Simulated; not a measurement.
# Pb_B (+1) in a 54-atom cell of BP (F-43m)

Wanted: the geometry of Pb_B at charge +1 in BP (F-43m), and the states that it brings. We take a cell of 54 host atoms with 1 B taken out and 1 Pb put in.

Calculated with an electronic-structure code; plane-wave PAW DFT, r2SCAN; relaxation and single points of a defect supercell at fixed charge in a uniform background.

**1. The structure**

The cell holds 54 atoms: 26 B, 27 P and 1 Pb. Cell: a = 9.623 Å, b = 9.623 Å, c = 9.623 Å, α = 60.0°, β = 60.0°, γ = 60.0°. It derives from BP (space group F-43m). Nearest the centre at fractional (0.667, 0.333, 0.667): Pb47 at 0.00 Å, P22 at 1.96 Å, P40 at 1.96 Å, P24 at 1.96 Å, P28 at 1.96 Å, B41 at 3.21 Å, B35 at 3.21 Å, B29 at 3.21 Å. The cell carries charge +1.

Structure file:

```xyz
54
Lattice="0.0000 6.8046 6.8046 6.8046 0.0000 6.8046 6.8046 6.8046 0.0000" Properties=species:S:1:pos:R:3 pbc="T T T"
B     0.0000    0.0000    0.0000
P     3.4023    3.4023    3.4023
B     2.2682    2.2682    0.0000
P     5.6705    5.6705    3.4023
B     4.5364    4.5364    0.0000
P     7.9386    7.9386    3.4023
B     2.2682    0.0000    2.2682
P     5.6705    3.4023    5.6705
B     4.5364    2.2682    2.2682
P     7.9386    5.6705    5.6705
B     6.8046    4.5364    2.2682
P    10.2068    7.9386    5.6705
B     4.5364    0.0000    4.5364
P     7.9386    3.4023    7.9386
B     6.8046    2.2682    4.5364
P    10.2068    5.6705    7.9386
B     9.0727    4.5364    4.5364
P    12.4750    7.9386    7.9386
B     0.0000    2.2682    2.2682
P     3.4023    5.6705    5.6705
B     2.2682    4.5364    2.2682
P     5.6705    7.9386    5.6705
B     4.5364    6.8046    2.2682
P     7.9386   10.2068    5.6705
B     2.2682    2.2682    4.5364
P     5.6705    5.6705    7.9386
B     4.5364    4.5364    4.5364
P     7.9386    7.9386    7.9386
B     6.8046    6.8046    4.5364
P    10.2068   10.2068    7.9386
B     4.5364    2.2682    6.8046
P     7.9386    5.6705   10.2068
B     6.8046    4.5364    6.8046
P    10.2068    7.9386   10.2068
B     9.0727    6.8046    6.8046
P    12.4750   10.2068   10.2068
B     0.0000    4.5364    4.5364
P     3.4023    7.9386    7.9386
B     2.2682    6.8046    4.5364
P     5.6705   10.2068    7.9386
B     4.5364    9.0727    4.5364
P     7.9386   12.4750    7.9386
B     2.2682    4.5364    6.8046
P     5.6705    7.9386   10.2068
B     4.5364    6.8046    6.8046
P     7.9386   10.2068   10.2068
Pb    6.8046    9.0727    6.8046
P    10.2068   12.4750   10.2068
B     4.5364    4.5364    9.0727
P     7.9386    7.9386   12.4750
B     6.8046    6.8046    9.0727
P    10.2068   10.2068   12.4750
B     9.0727    9.0727    9.0727
P    12.4750   12.4750   12.4750
```

The host's dielectric constants go in as inputs: 9.31 for the electrons alone, 9.42 with the ions, computed on the host (DFPT, PBEsol, on the r2SCAN cell), and a cell off the functional's own equilibrium shifts the ionic part.

The cell's shortest repeat is 9.6 Å.

**2. Relaxation, r2SCAN**

Random displacements of about 0.05 Å break the site symmetry at the start, so that the relaxation can reach a distorted minimum if there is one. Forces are taken on a 2×2×2 shifted mesh. The cell holds 1 electron fewer than the neutral one, with a uniform background that keeps it neutral on the whole.

qp1.relax/input.yaml reads:

```yaml
crystal:
  lattice:
    - [0.0, 2.26818541, 2.26818541]
    - [2.26818541, 0.0, 2.26818541]
    - [2.26818541, 2.26818541, 0.0]
  atoms:
    - { symbol: B, position: [0.0, 0.0, 0.0] }
    - { symbol: P, position: [0.75, 0.75, 0.75] }
  supercell: [3, 3, 3]
  defects: [{ substitution: { at: 46, symbol: Pb } }]
total_charge: 1
basis:
  ecutwfc: 500
  xc_grid: 2
hamiltonian:
  xc: r2scan
  pseudopotentials: { kind: paw, paw: { folder: soft_1 } }
kpoints:
  mp_grid: { grid: [2, 2, 2], shift: [0.5, 0.5, 0.5] }
scf:
  occupations: { method: fixed }
  max_iter: 60
output:
  forces: true
  charged_corrections: { epsilon: 9.31, static_epsilon: 9.42 }
relax:
  f_tol: 0.02
  max_steps: 80
  random_displacement: { amplitude: 0.05, seed: 1646 }
checkpoint:
  write: "../qp1.relax.run"
  compress: false
  write_wavefunctions: true
  write_every: 100000
```

Run with:

```bash
dft run input.yaml --threads 4 --pin off --max-ram 7536MiB --backend cpu --events-out ev --progress --plain --runs-dir out
```

Numbers of over 12 decimals in the logs are rounded to 6 here.

What it wrote:

```text
[... repeated set-up lines and file paths are left out, and long positions are rounded to six places ...]
Engine: dft, x86_64-unknown-linux-gnu
Pseudopotentials: kind: paw
Pseudopotential: B, paw, valence charge 3, recommended cutoff 500 eV (meta_gga), soft_1/B.paw
Pseudopotential: P, paw, valence charge 5, recommended cutoff 500 eV (meta_gga), soft_1/P.paw
Pseudopotential: Pb, paw, valence charge 14, recommended cutoff 500 eV (meta_gga), soft_1/Pb.paw
Functional definition: r2SCAN
  parameter k0 = 0.174
  parameter k1 = 0.065
  parameter a1 = 4.9479
  exchange = r2scan_x(k0 = k0, k1 = k1, a1 = a1)
  correlation = r2scan_c
Crystal: 54 atoms, lattice volume = 630.129 Å³
Basis set: ecut = 500 eV, 16049 PW (Γ), exchange–correlation on 144×144×144 points (8 copies of the dense FFT grid, shifted against one another)
Bands: 167, of which v1, the nominal top of the filled ones, is band 113 counted from 1 (112 counted from 0)
Symmetry: 1 space group operations
k-points: 4 of 8 (time reversal used)
Non-local potential: B, projectors of the file, l = 0: 2, l = 1: 2, l = 2: 1
Non-local potential: P, projectors of the file, l = 0: 2, l = 1: 2, l = 2: 1
Non-local potential: Pb, projectors of the file, l = 0: 2, l = 1: 2, l = 2: 2, l = 3: 1
PAW form: soft (Blöchl's): semilocal exchange-correlation on the pseudo side does not see the compensation charge
PAW frozen core: B, regenerated for the run's functional (the file was generated under x = pbe(κ = 0.804, μ = 0.219515), c = pbe(β = 0.066725))
PAW frozen core: P, regenerated for the run's functional (the file was generated under x = pbe(κ = 0.804, μ = 0.219515), c = pbe(β = 0.066725))
PAW frozen core: Pb, regenerated for the run's functional (the file was generated under x = pbe(κ = 0.804, μ = 0.219515), c = pbe(β = 0.066725))
PAW one-centre angular grid: B, 302 points (default); XC on 223 of its mesh's 2233 points in the sphere
PAW one-centre angular grid: P, 302 points (default); XC on 160 Gauss nodes
PAW one-centre angular grid: Pb, 590 points (default); XC on 160 Gauss nodes
Initial density: superposition of atomic densities (chi_scale 0.1, normalization cell, long waves kept (reshape's long-wave potential 0.08 eV rms))
Initial wavefunctions: pseudopotential atomic-orbital guess
Functional: x = r2scan, c = r2scan; τ floored in thin density (d = 2e-4 eV/Å³)
SCF iter   1: F=—  HF=-36519.586403 eV  |F-HF|=—  |Δ(HF+E_count)|=         —  Δρ=8.72e-2  dr2=5.50e1  dr2_τ=5.79e0  ethr=3.10e-3  ⟨swp⟩=10.0  Hψ=3374  notcnv=0  defer=199
preconditioner: auto → Resta (q_TF=auto, 2.300 Å⁻¹)  ε∞=4.2  [insulator: Δε(μ)=2.066 eV  Ē_g=12.401 eV  n_scr=136 (ndim 8)  ℏωp=22.2 eV  f_vac=0.000  ε∞_Penn≈4.2]
SCF iter   2: F=—  HF=-36509.202132 eV  |F-HF|=—  |Δ(HF+E_count)|=    1.04e1  Δρ=4.33e-2  dr2=1.16e1  dr2_τ=2.64e-1  ethr=3.10e-3  ⟨swp⟩=5.0  Hψ=1444  notcnv=0  defer=201
SCF iter   3: F=—  HF=-36508.077432 eV  |F-HF|=—  |Δ(HF+E_count)|=    1.12e0  Δρ=9.02e-3  dr2=5.51e-1  dr2_τ=2.11e-2  ethr=3.10e-3  ⟨swp⟩=6.0  Hψ=1393  notcnv=0  defer=199
SCF iter   4: F=—  HF=-36508.107859 eV  |F-HF|=—  |Δ(HF+E_count)|=   3.04e-2  Δρ=1.59e-3  dr2=1.30e-2  dr2_τ=6.68e-4  ethr=2.44e-4  ⟨swp⟩=5.0  Hψ=1323  notcnv=0  defer=205
SCF iter   5: F=—  HF=-36508.111957 eV  |F-HF|=—  |Δ(HF+E_count)|=   4.10e-3  Δρ=3.29e-4  dr2=9.31e-4  dr2_τ=5.72e-5  ethr=5.74e-6  ⟨swp⟩=5.8  Hψ=1503  notcnv=0  defer=208
SCF iter   6: F=—  HF=-36508.111610 eV  |F-HF|=—  |Δ(HF+E_count)|=   3.47e-4  Δρ=7.58e-5  dr2=3.85e-5  dr2_τ=2.15e-6  ethr=4.12e-7  ⟨swp⟩=3.5  Hψ=1405  notcnv=0  defer=208
SCF iter   7: F=-36508.111604 eV  HF=-36508.111605 eV  |F-HF|=4.59e-7  |Δ(HF+E_count)|=   5.14e-6  Δρ=1.76e-5  dr2=1.74e-6  dr2_τ=1.88e-7  ethr=4.42e-9  ⟨swp⟩=8.0  Hψ=3223  notcnv=0
SCF 1 converged in 7 iterations: F = -36508.111604 eV  dr2 = 1.74e-6
  greatest PAW one-centre occupation: 0.973 electrons in one spin orbital (limit 2), on the Pb atom at site 46 (counted from 0), in its partial waves of l = 2
relax step   1: F+E_penalty+E_count = -36508.11160437 eV  Δ(F+E_penalty+E_count) = +0.000e0 eV  max|allowed force component| = 1.387e1 eV/Å  Δτ_max = 0.0000 Å  (7 SCF iters, dr2 threshold 1.00e-5 eV, accepted)
[... the SCF cycles and remarks between the steps are left out from here to the last step ...]
relax step   2: F+E_penalty+E_count = -36516.94816483 eV  Δ(F+E_penalty+E_count) = -8.837e0 eV  max|allowed force component| = 5.077e0 eV/Å  Δτ_max = 0.1949 Å  (5 SCF iters, dr2 threshold 1.00e-4 eV, accepted)
relax step   3: F+E_penalty+E_count = -36520.46462594 eV  Δ(F+E_penalty+E_count) = -3.516e0 eV  max|allowed force component| = 4.141e-1 eV/Å  Δτ_max = 0.2000 Å  (5 SCF iters, dr2 threshold 1.00e-4 eV, accepted)
relax step   4: F+E_penalty+E_count = -36520.55562475 eV  Δ(F+E_penalty+E_count) = -9.100e-2 eV  max|allowed force component| = 9.500e-2 eV/Å  Δτ_max = 0.0366 Å  (5 SCF iters, dr2 threshold 1.07e-5 eV, accepted)
relax step   5: F+E_penalty+E_count = -36520.55444247 eV  Δ(F+E_penalty+E_count) = +1.182e-3 eV  max|allowed force component| = 8.469e-2 eV/Å  Δτ_max = 0.0219 Å  (5 SCF iters, dr2 threshold 5.64e-7 eV, rejected (line search))
SCF iter   1: F=—  HF=-36520.548829 eV  |F-HF|=—  |Δ(HF+E_count)|=         —  Δρ=6.01e-4  dr2=1.51e-3  dr2_τ=1.00e-2  ethr=7.58e-6  ⟨swp⟩=7.0  Hψ=1673  notcnv=0  defer=208
SCF iter   2: F=—  HF=-36520.556913 eV  |F-HF|=—  |Δ(HF+E_count)|=   8.08e-3  Δρ=3.65e-4  dr2=4.41e-4  dr2_τ=1.05e-5  ethr=6.67e-7  ⟨swp⟩=3.0  Hψ=1257  notcnv=0  defer=208
SCF iter   3: F=—  HF=-36520.556951 eV  |F-HF|=—  |Δ(HF+E_count)|=   3.85e-5  Δρ=8.06e-5  dr2=2.58e-5  dr2_τ=2.78e-6  ethr=1.95e-7  ⟨swp⟩=2.2  Hψ=944  notcnv=0  defer=207
SCF iter   4: F=—  HF=-36520.556743 eV  |F-HF|=—  |Δ(HF+E_count)|=   2.08e-4  Δρ=1.56e-5  dr2=1.39e-6  dr2_τ=1.01e-7  ethr=1.14e-8  ⟨swp⟩=2.8  Hψ=952  notcnv=0  defer=202
SCF iter   5: F=—  HF=-36520.556744 eV  |F-HF|=—  |Δ(HF+E_count)|=   2.69e-7  Δρ=6.22e-6  dr2=3.09e-7  dr2_τ=8.11e-9  ethr=6.14e-10  ⟨swp⟩=2.8  Hψ=943  notcnv=0  defer=202
SCF iter   6: F=-36520.556744 eV  HF=-36520.556744 eV  |F-HF|=2.18e-9  |Δ(HF+E_count)|=   9.14e-9  Δρ=1.19e-6  dr2=1.18e-8  dr2_τ=6.62e-10  ethr=4.42e-11  ⟨swp⟩=6.2  Hψ=2320  notcnv=0
SCF 6 converged in 6 iterations: F = -36520.556744 eV  dr2 = 1.18e-8
relax step   6: F+E_penalty+E_count = -36520.55674377 eV  Δ(F+E_penalty+E_count) = -1.119e-3 eV  max|allowed force component| = 9.114e-3 eV/Å  Δτ_max = 0.0043 Å  (6 SCF iters, accepted)
NSCF: frozen V_eff on 4 k-points
the band table was solved once a step of the walk had ended and its energy, with any forces and stress, was formed, with the checks that follow a solve (4199 applications of the Hamiltonian). They found nothing against the state; [...]
iter 1 solved again at ethr=5.24e-12 eV; its pass at ethr=3.10e-3 eV (dr2=1.18e-8 eV) is discarded
SCF iter   1: F=—  HF=-36520.556744 eV  |F-HF|=—  |Δ(HF+E_count)|=         —  Δρ=1.19e-6  dr2=1.18e-8  dr2_τ=6.62e-10  ethr=5.24e-12  ⟨swp⟩=1.0  Hψ=1868  notcnv=0
SCF iter   2: F=-36520.556744 eV  HF=-36520.556744 eV  |F-HF|=8.15e-10  |Δ(HF+E_count)|=  5.02e-10  Δρ=6.61e-7  dr2=2.74e-9  dr2_τ=6.99e-11  ethr=5.24e-12  ⟨swp⟩=4.0  Hψ=1677  notcnv=0
SCF 7 converged in 2 iterations: F = -36520.556744 eV  dr2 = 2.74e-9
NSCF: frozen V_eff on 4 k-points
the band table was solved once a step of the walk had ended and its energy, with any forces and stress, was formed, with the checks that follow a solve (2523 applications of the Hamiltonian). They found nothing against the state; [...]
SCF converged after 2 iterations
Free energy (F): -36520.556744 eV
Harris-Foulkes:  -36520.556744 eV  (|F-HF|=8.15e-10)
Internal energy: -36520.556744 eV  (E = F + TS)
E sigma→0 (E₀):  -36520.556744 eV
Fermi energy:    9.733506 eV
--- Per-component energies (eV) ---
  E_band       = 534.731084
  E_kinetic    = 3528.424688
  E_local      = -2863.125108  (includes V_loc(G=0)·N_el)
  E_nonlocal   = 1351.642356
  E_hartree    = 997.038086
  E_xc         = -2902.582282
  E_vxc        = -3053.335713  (∫ρ·V_xc dr)
  E_paw        = -27781.956030  (= ΣΔE_a)
  E_vpaw       = -565.098709  (= ΣTr[D̂ρ^β])
  E_aug_tail   = -0.000003  (compensation charges beyond the density's cutoff)
  E_vtau       = 142.147360  (kinetic-family band-sum trace: ∫τ·v_τ [+ j·A + Jᵃ·Aᵃ] dr)
  E_ewald      = -8848.031515
  E_core_change = -1.966937  (= ΣΔE_core)
  E_smearing   = -0.000000  (= −TS)
  E_closure    = 0.000000  (closes the sum)
  E_deformation_potential = 16.814134  (in the stress; not in F)
  Σ components = -36520.556744   (vs F -36520.556744, Δ=0.00e0)
--- Forces (eV/Å), atoms counted from 1 ---
  atom   1  B     -0.00150954     0.00113729    -0.00128185
  atom   2  P      0.00007479    -0.00233321     0.00426987
  [... 19 atoms left out ...]
  atom  22  P     -0.00594228    -0.00669725    -0.00707849
  [... 1 atom left out ...]
  atom  24  P      0.00065337     0.00160579    -0.00117175
  atom  25  B     -0.00375355     0.00087704     0.00195489
  [... 2 atoms left out ...]
  atom  28  P     -0.00345831    -0.00184473     0.00148894
  atom  29  B     -0.00481172     0.00786288     0.00752794
  [... 5 atoms left out ...]
  atom  35  B     -0.00337458     0.00132771     0.00110855
  [... 4 atoms left out ...]
  atom  40  P      0.00663597    -0.00908926    -0.00542969
  atom  41  B      0.00031062    -0.00825130    -0.00082054
  [... 3 atoms left out ...]
  atom  45  B      0.00135739    -0.00029459    -0.00510336
  [... 1 atom left out ...]
  atom  47  Pb    -0.00197886     0.00441189     0.00850421
  [... 7 atoms left out ...]
  max |Σ_I F_I| component: 4.72e-3 eV/Å
--- Charged-cell corrections in eV (Makov–Payne, q = +1.000 e, ε = 9.420) ---
  F (periodic)     = -36520.556744  (uncorrected; the corrections below are reported, never added to it)
  E_corr1          = +0.257494  (monopole, q²α_M/2εL)
  F Makov-Payne    = -36520.299250  (F + E_corr1; no measured alignment; for a localised charge, not one spread in a band: unchecked)
  no potential alignment in this run, which stands beside a crystal: run the host's input off dft write-host-input, and read the two finished runs by dft place-levels (neither reads a slab, a wire or a sheet, whose cell leaves a vacuum)
--- Band table (eV) ---
  k-point 0: bands = ["-8.3370", "-8.3332", "-8.3325", "-7.9620", [... 159 left out ...] "15.9315", "16.2404", "16.2559", "16.2560"]
  k-point 1: bands = ["-8.3368", "-8.3340", "-8.3323", "-7.9621", [... 159 left out ...] "16.0983", "16.1807", "16.2753", "16.2880"]
  [... further k-points left out ...]
--- Relaxed structure (6 steps of the walk, 5 accepted, 0 SCFs on fresh bases) ---
  F+E_penalty+E_count = -36520.55674377 eV   max|allowed force component| = 9.114e-3 eV/Å
  atoms:
    - { symbol: B, position: [0.000904, -0.000740, -0.000250] }
    - { symbol: P, position: [0.249424, 0.250544, 0.248345] }
    [... 19 atoms left out ...]
    - { symbol: P, position: [0.567692, 0.233552, 0.566532] }
    [... 1 atom left out ...]
    - { symbol: P, position: [0.568283, 0.234157, 0.962989] }
    - { symbol: B, position: [0.327492, 0.333450, 0.004837] }
    [... 2 atoms left out ...]
    - { symbol: P, position: [0.568271, 0.629987, 0.567185] }
    - { symbol: B, position: [0.327380, 0.333360, 0.666347] }
    [... 5 atoms left out ...]
    - { symbol: B, position: [0.327487, 0.671847, 0.666450] }
    [... 4 atoms left out ...]
    - { symbol: P, position: [0.964109, 0.234160, 0.567164] }
    - { symbol: B, position: [0.667533, -0.006718, 0.666360] }
    [... 3 atoms left out ...]
    - { symbol: B, position: [0.667522, 0.333361, 0.326265] }
    [... 1 atom left out ...]
    - { symbol: Pb, position: [0.666696, 0.332627, 0.665650] }
    [... 7 atoms left out ...]
```

It took 80 s on 4 threads of Intel Xeon Platinum 8559C (Emerald Rapids), shared host; peak memory 3.1 GiB.

Step by step:

| step | energy less that of the first step (eV) | largest force component (eV/Å) |
| --- | --- | --- |
| 1 | 0.0000 | 13.8692 |
| 2 | -8.8366 | 5.0766 |
| 3 | -12.3530 | 0.4141 |
| 4 | -12.4440 | 0.0950 |
| 5 | -12.4428 | 0.0847 |
| 6 | -12.4451 | 0.0091 |

Relaxation step 5 was tried and not accepted.

The atoms that moved most (Å, from the sites as typed, ahead of the random displacement, the mean shift of all atoms taken out):

| atom | dx | dy | dz | length |
| --- | --- | --- | --- | --- |
| P22 | -0.219 | -0.219 | -0.219 | 0.379 |
| P24 | 0.215 | 0.215 | -0.211 | 0.370 |
| P28 | 0.215 | -0.211 | 0.214 | 0.369 |
| P40 | -0.211 | 0.215 | 0.214 | 0.369 |
| B29 | 0.005 | -0.041 | -0.041 | 0.058 |
| B45 | -0.041 | -0.041 | 0.005 | 0.058 |
| B41 | -0.041 | 0.006 | -0.040 | 0.057 |
| B35 | 0.041 | -0.039 | -0.005 | 0.057 |

The largest force component ends at 0.0091 eV/Å, within the tolerance of 0.02 eV/Å. The energy fell by 12.45 eV, counted from the randomly displaced start.

Neighbours of Pb47 at the end:

| atom | distance (Å) |
| --- | --- |
| P22 | 2.335 |
| P24 | 2.336 |
| P28 | 2.336 |
| P40 | 2.337 |
| B41 | 3.258 |
| B29 | 3.258 |
| B45 | 3.258 |
| B37 | 3.264 |
| B51 | 3.264 |
| B25 | 3.264 |
| B35 | 3.264 |
| B5 | 3.264 |
| B9 | 3.264 |
| B43 | 3.271 |
| B53 | 3.271 |
| B11 | 3.271 |

[end of part 1 of 2]

[Logs are printed without paths, hosts, clocks, repeated set-up lines and the standing remarks that a program may print on its own settings, such as how far it seeks lower states.]

[Hosts, paths, dates, database ids (printed as entryN), source tags and the programs' standing remarks are cut or masked in the printed files.]

[A defect's name tells the site on which it was built; relaxed atoms can leave that site.]

[For some hosts the program warned that the k-mesh of the response run may be too coarse for force constants and the static dielectric constant; such warnings are not shown here.]
